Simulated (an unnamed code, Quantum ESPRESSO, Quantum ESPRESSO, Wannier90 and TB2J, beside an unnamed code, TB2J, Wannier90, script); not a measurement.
## MnRh: exchange couplings from Wannier functions

How far can couplings from a Wannier model of MnRh be trusted?

Calculated with Quantum ESPRESSO, Wannier90 and TB2J, beside the unnamed code; PBE, plane waves, collinear spins.

This account leaves out most program logs.

In doubt: warnings of the run leave room for a lower electronic state (step 8), so energies may not be the lowest and differences between runs may mislead.

### Step 1. The starting structure

The structure is cubic, space group Pm-3m (No. 221). Conventional cell: a = 3.044 Å, b = 3.044 Å, c = 3.044 Å, α = 90.00°, β = 90.00°, γ = 90.00°. Nearest to Mn lie 8 Rh at 2.64 Å. Rh has 8 Mn at 2.64 Å nearest. Farther neighbours are not listed.

As a file:

```cif
data_structure
_symmetry_space_group_name_H-M 'P 1'
_symmetry_Int_Tables_number 1
_cell_length_a 6.0880
_cell_length_b 4.3049
_cell_length_c 4.3049
_cell_angle_alpha 60.000
_cell_angle_beta 45.000
_cell_angle_gamma 45.000
_cell_volume 56.41
loop_
_atom_site_label
_atom_site_type_symbol
_atom_site_fract_x
_atom_site_fract_y
_atom_site_fract_z
_atom_site_occupancy
Mn1 Mn 0.00000 0.00000 0.00000 1
Mn2 Mn 0.50000 0.00000 0.00000 1
Rh3 Rh 0.75000 0.50000 0.50000 1
Rh4 Rh 0.25000 0.50000 0.50000 1
```

The cell is taken from the Crystallography Open Database. 

### Step 2. The magnetic state

Isotropic couplings come from the two spin channels of a collinear state, so this run has no spin–orbit coupling. It also sets the energy scale for the windows.

Starting order: signs +− on the magnetic atoms.

The input, scf.in:

```
&control
  calculation = 'scf', prefix = 'w', outdir = './tmp', pseudo_dir = './pseudo'
/
&system
  ibrav = 0, nat = 4, ntyp = 3
  ecutwfc = 72
  occupations = 'smearing', smearing = 'fd', degauss = 0.003675
  nbnd = 55
  nspin = 2
  starting_magnetization(1) = 0.350
  starting_magnetization(2) = -0.350
/
&electrons
  conv_thr = 1e-09, mixing_beta = 0.4, mixing_mode = 'plain', electron_maxstep = 100
/
CELL_PARAMETERS angstrom
 6.08800000 0.00000000 0.00000000
 3.04400000 3.04400000 0.00000000
 3.04400000 0.00000000 3.04400000
ATOMIC_SPECIES
 Mn1 1.0 Mn.upf
 Mn2 1.0 Mn.upf
 Rh 1.0 Rh.upf
ATOMIC_POSITIONS crystal
 Mn1 0.00000000 0.00000000 0.00000000
 Mn2 0.50000000 0.00000000 0.00000000
 Rh 0.75000000 0.50000000 0.50000000
 Rh 0.25000000 0.50000000 0.50000000
K_POINTS automatic
 6 6 6 0 0 0
```

On the command line:

```sh
OMP_NUM_THREADS=1 mpirun -n 2 pw.x -nk 2 -in scf.in > scf.out
```

Hardware: 2 MPI ranks of Arm Neoverse V2, shared host.

This step gave:

```yaml
fermi_energy: 18.49 eV
magnetization: 0 μB
absolute_magnetization: 7.68 μB
```

Spin moment in the sphere by atom:

| atom | spin moment in the sphere (μB) |
| --- | --- |
| Mn1 | 3.61 |
| Mn2 | -3.61 |
| Rh3 | 0.00 |
| Rh4 | 0.00 |

The run ends antiferromagnetic, in the typed pattern.

### Step 3. Non-self-consistent run

This interface needs every point of a uniform mesh, without symmetry, and many empty states for the outer window.

The input, nscf.in:

```
&control
  calculation = 'nscf', prefix = 'w', outdir = './tmp', pseudo_dir = './pseudo', verbosity = 'low'
/
&system
  ibrav = 0, nat = 4, ntyp = 3
  ecutwfc = 72
  occupations = 'smearing', smearing = 'fd', degauss = 0.003675
  nbnd = 90
  nspin = 2
  starting_magnetization(1) = 0.350
  starting_magnetization(2) = -0.350
  nosym = .true., noinv = .true.
/
&electrons
  conv_thr = 1e-09, mixing_beta = 0.4, mixing_mode = 'plain', electron_maxstep = 100, diago_full_acc = .true.
/
CELL_PARAMETERS angstrom
 6.08800000 0.00000000 0.00000000
 3.04400000 3.04400000 0.00000000
 3.04400000 0.00000000 3.04400000
ATOMIC_SPECIES
 Mn1 1.0 Mn.upf
 Mn2 1.0 Mn.upf
 Rh 1.0 Rh.upf
ATOMIC_POSITIONS crystal
 Mn1 0.00000000 0.00000000 0.00000000
 Mn2 0.50000000 0.00000000 0.00000000
 Rh 0.75000000 0.50000000 0.50000000
 Rh 0.25000000 0.50000000 0.50000000
K_POINTS crystal
64
 0.0000000000 0.0000000000 0.0000000000 0.01562500
 0.0000000000 0.0000000000 0.2500000000 0.01562500
 0.0000000000 0.0000000000 0.5000000000 0.01562500
 ... (the rest of the uniform mesh)
```

On the command line:

```sh
OMP_NUM_THREADS=1 mpirun -n 2 pw.x -nk 2 -in nscf.in > nscf.out
```

### Step 4. The interface to Wannier90, spin up

Overlaps and projections are written for Wannier90; the same call with spin_component = 'down' serves the other channel.

The input, pw2wan.in:

```
&inputpp
  outdir = './tmp', prefix = 'w', seedname = 'w_up'
  write_mmn = .true., write_amn = .true., spin_component = 'up'
/
```

On the command line:

```sh
OMP_NUM_THREADS=1 mpirun -n 2 pw2wannier90.x -in pw2wan.in > pw2wannier90_up.out
```

### Step 5. Wannier90, spin up

Wannier90 first disentangles the subspace, then fixes the gauge.

The input, w_up.win:

```
num_wann = 36
num_bands = 74
exclude_bands = 1-16
dis_win_max = 64.7
dis_froz_max = 20.49
dis_num_iter = 200
dis_conv_tol = 1e-7
dis_mix_ratio = 0.8
num_iter = 100
conv_tol = 1e-6
conv_window = 4
num_print_cycles = 50
guiding_centres = true
write_hr = true
write_xyz = true
begin projections
f=0.000000,0.000000,0.000000:s;p;d
f=0.500000,0.000000,0.000000:s;p;d
f=0.750000,0.500000,0.500000:s;p;d
f=0.250000,0.500000,0.500000:s;p;d
end projections
begin unit_cell_cart
ang
 6.08800000 0.00000000 0.00000000
 3.04400000 3.04400000 0.00000000
 3.04400000 0.00000000 3.04400000
end unit_cell_cart
begin atoms_frac
Mn 0.00000000 0.00000000 0.00000000
Mn 0.50000000 0.00000000 0.00000000
Rh 0.75000000 0.50000000 0.50000000
Rh 0.25000000 0.50000000 0.50000000
end atoms_frac
mp_grid = 4 4 4
begin kpoints
 0.0000000000 0.0000000000 0.0000000000
 0.0000000000 0.0000000000 0.2500000000
 0.0000000000 0.0000000000 0.5000000000
 ... (the rest of the uniform mesh)
end kpoints
```

On the command line:

```sh
OMP_NUM_THREADS=1 mpirun -n 2 wannier90.x w_up > wannier90_up.out
```

Wannier90's subspace iteration was stopped at its cap, which is common practice; the check of the interpolation is the first test of the model.

Numbers from this step:

* gauge-invariant spread: 23.88 Å²
* diagonal spread: 8.06e-5 Å²
* off-diagonal spread: 15.20 Å²
* total spread: 39.07 Å²

Interpolated by postw90 (geninterp) along a path through the zone, the model misses the run's bands near the Fermi energy by 4.9 meV r.m.s. (24 meV at most).

### Step 6. Subspace and localisation, spin down

w_dn.win is the same file as w_up.win; the overlaps are those of the other spin channel.

On the command line:

```sh
OMP_NUM_THREADS=1 mpirun -n 2 wannier90.x w_dn > wannier90_dn.out
```

Wannier90's subspace iteration was stopped at its cap, which is common practice; the check of the interpolation is the first test of the model.

Numbers from this step:

- gauge-invariant spread: 23.88 Å²
- diagonal spread: 8.06e-5 Å²
- off-diagonal spread: 15.20 Å²
- total spread: 39.07 Å²

Interpolated by postw90 (geninterp) along a path through the zone, the model misses the run's bands near the Fermi energy by 4.9 meV r.m.s. (24 meV at most).

### Step 7. Couplings by TB2J, mesh 7×7×7

TB2J builds Green's functions from the two spin models and rotates the on-site exchange splitting of each magnetic atom.

On the command line:

```sh
OMP_NUM_THREADS=1 wann2J.py --posfile POSCAR --efermi 18.4922 --kmesh 7 7 7 --elements Mn --prefix_up w_up --prefix_down w_dn --emin -8.8 --nz 60 --rcut 8 --np 1 --output_path TB2J_results > tb2j.out
```

Hardware: 1 MPI rank.

exchange.out, its first lines:

```text
==========================================================================================
Information:
Exchange parameters generated by TB2J 0.9.22
 Input from collinear Wannier90 data.
 Tight binding data from ./.
 Prefix of wannier function files:w_up and w_dn.
Warning: Please check if the noise level of Wannier function Hamiltonian to make sure it is much smaller than the exchange values.

Wannier90 WS interpolation: global ndegen Wigner-Seitz weights (scheme 1).

==========================================================================================
Cell (Angstrom):
6.08800000  0.00000000  0.00000000
3.04400000  3.04400000  0.00000000
3.04400000  0.00000000  3.04400000

==========================================================================================
Atoms:
(Note: charge and magmoms only count the wannier functions.)
Atom number        x             y             z       w_charge  w_magmom
Mn1             0.00000000    0.00000000    0.00000000    6.8663    3.6255
Mn2             3.04400000    0.00000000    0.00000000    6.7309   -3.8041
Rh1             7.61000000    1.52200000    1.52200000    9.2074   -0.0185
Rh2             4.56600000    1.52200000    1.52200000    9.2575   -0.0294
Total                                                    32.0621   -0.2265

==========================================================================================
Orbitals used in decomposition:
The name of the orbitals for the decomposition:
Mn1 : ['orb_1', 'orb_2', 'orb_3', 'orb_4', 'orb_5', 'orb_6', 'orb_7', 'orb_8', 'orb_9']
Mn2 : ['orb_1', 'orb_2', 'orb_3', 'orb_4', 'orb_5', 'orb_6', 'orb_7', 'orb_8', 'orb_9']

==========================================================================================
Exchange:
    i      j          R        J_iso(meV)          vector          distance(A)
----------------------------------------------------------------------------------------
   Mn1   Mn2   ( -1,   0,   0) -6.0079   (-3.044,  0.000,  0.000)  3.044
J_iso: -6.0079
Combined J tensor (meV) [J = Jiso*I + DMI_antisymmetric + Jani_symmetric]:
[[-6.008  0.     0.   ]
 [ 0.    -6.008  0.   ]
 [ 0.     0.    -6.008]]
----------------------------------------------------------------------------------------
   Mn1   Mn2   ( -1,   0,   1) -3.6196   ( 0.000,  0.000,  3.044)  3.044
J_iso: -3.6196
Combined J tensor (meV) [J = Jiso*I + DMI_antisymmetric + Jani_symmetric]:
[[-3.62  0.    0.  ]
 [ 0.   -3.62  0.  ]
 [ 0.    0.   -3.62]]
----------------------------------------------------------------------------------------
   Mn1   Mn2   ( -1,   1,   0) -3.6196   ( 0.000,  3.044,  0.000)  3.044
J_iso: -3.6196
Combined J tensor (meV) [J = Jiso*I + DMI_antisymmetric + Jani_symmetric]:
[[-3.62  0.    0.  ]
 [ 0.   -3.62  0.  ]
 [ 0.    0.   -3.62]]
----------------------------------------------------------------------------------------
   Mn1   Mn2   (  0,  -1,   0) -6.9778   ( 0.000, -3.044,  0.000)  3.044
J_iso: -6.9778
Combined J tensor (meV) [J = Jiso*I + DMI_antisymmetric + Jani_symmetric]:
```

### Step 8. The force theorem without a model

The same theorem can be summed over the plane-wave states with the whole exchange field, which needs no model and serves as the reference.

The input, input.yaml:

```yaml
crystal:
  lattice:
    - [6.088, 0.0, 0.0]
    - [3.044, 3.044, 0.0]
    - [3.044, 0.0, 3.044]
  atoms:
    - { symbol: Mn, position: [0.0, 0.0, 0.0], spin: 3.5 }
    - { symbol: Mn, position: [0.5, 0.0, 0.0], spin: -3.5 }
    - { symbol: Rh, position: [0.75, 0.5, 0.5] }
    - { symbol: Rh, position: [0.25, 0.5, 0.5] }
magnetization:
  spin_polarized: true
kpoints:
  mp_grid: { grid: [6, 6, 6] }
scf:
  occupations: { method: fermi_dirac, width: 0.1 }
  max_iter: 120
hamiltonian:
  xc: pbe
output:
  eigenstates:
    nscf_kmesh: { grid: [8, 8, 8] }
    top_band: c96
    exchange_couplings: { magnetic: [{ species: Mn }], moments: rigid }
```

On the command line:

```sh
dft run input.yaml --threads 2 --pin off --max-ram 5120MiB --backend cpu --events-out ev --progress --plain --runs-dir out
```

Wall time 21 s (2 threads); peak memory 0.55 GiB.

Both sets by shell (meV; means, or a range where the pairs of a shell differ clearly):

```
         pair  distance (Å)  pairs            TB2J  without a model
Mn-Mn opposed         3.044     12  -9.75 to -3.62            -4.99
        Mn-Mn         4.305     24   -1.17 to 1.02           -0.473
Mn-Mn opposed         5.272     16  0.0204 to 5.39             4.35
        Mn-Mn         6.088     12  -3.55 to -2.34            -4.79
Mn-Mn opposed         6.807     48   0.161 to 1.16            0.586
```

### Step 9. Summary of results

* J of Mn-Mn opposed at 3.044 Å, TB2J (E = −Σ J e·e, ordered pairs): -9.75 to -3.62 meV
* J of Mn-Mn opposed at 3.044 Å, without a model: -4.99 meV
* r.m.s. difference over the listed pairs: 54 % of the reference

In words: For the strongest shell of the reference, Mn-Mn opposed at 3.044 Å, TB2J gives -9.75 to -3.62 meV and the sum without a model -4.99 meV; over all listed pairs the two differ by 54 % of the reference (r.m.s.). Bonds that the symmetry of this state makes equal differ in TB2J by up to 63 % of its largest coupling, so the Wannier model or TB2J's handling of it breaks the symmetry, and the couplings can't be used. TB2J takes the on-site part of the exchange splitting and leaves out spin-dependent hoppings, so its couplings hang on the Wannier functions; known faults of TB2J with misplaced Wannier centres can add to a miss. The reference is free of that choice, but its convergence in the mesh wasn't tested. Potentials (norm-conserving and PAW), meshes and smearings (0.05 and 0.1 eV) differ too, and the largest site moments are 3.61 and 3.53 μB. Summed over the listed shells with the signs of this state, the reference couplings are negative, so they speak against it. Both rotate rigid moments at a frozen potential, which can miss size and sign. The typed state was kept; it was not shown to be the lowest, and a real sample may order otherwise.

[Logs and program files are shortened in this print: banners, set-up blocks, solver, clock and traceback lines can be left out without a mark of their own.]

[Logs are printed without paths, hosts, clocks, repeated set-up lines and the standing remarks that a program may print on its own settings, such as how far it seeks lower states.]

[Hosts, paths, dates, database ids (printed as entryN), source tags and the programs' standing remarks are cut or masked in the printed files.]

[Where a cell is said to come from a database of computed structures, the database is the Materials Project.]

[Lattice constants of own cells that a recipe calls measured were typed without a cited source.]

[This study's Quantum ESPRESSO runs used version 7.5.]
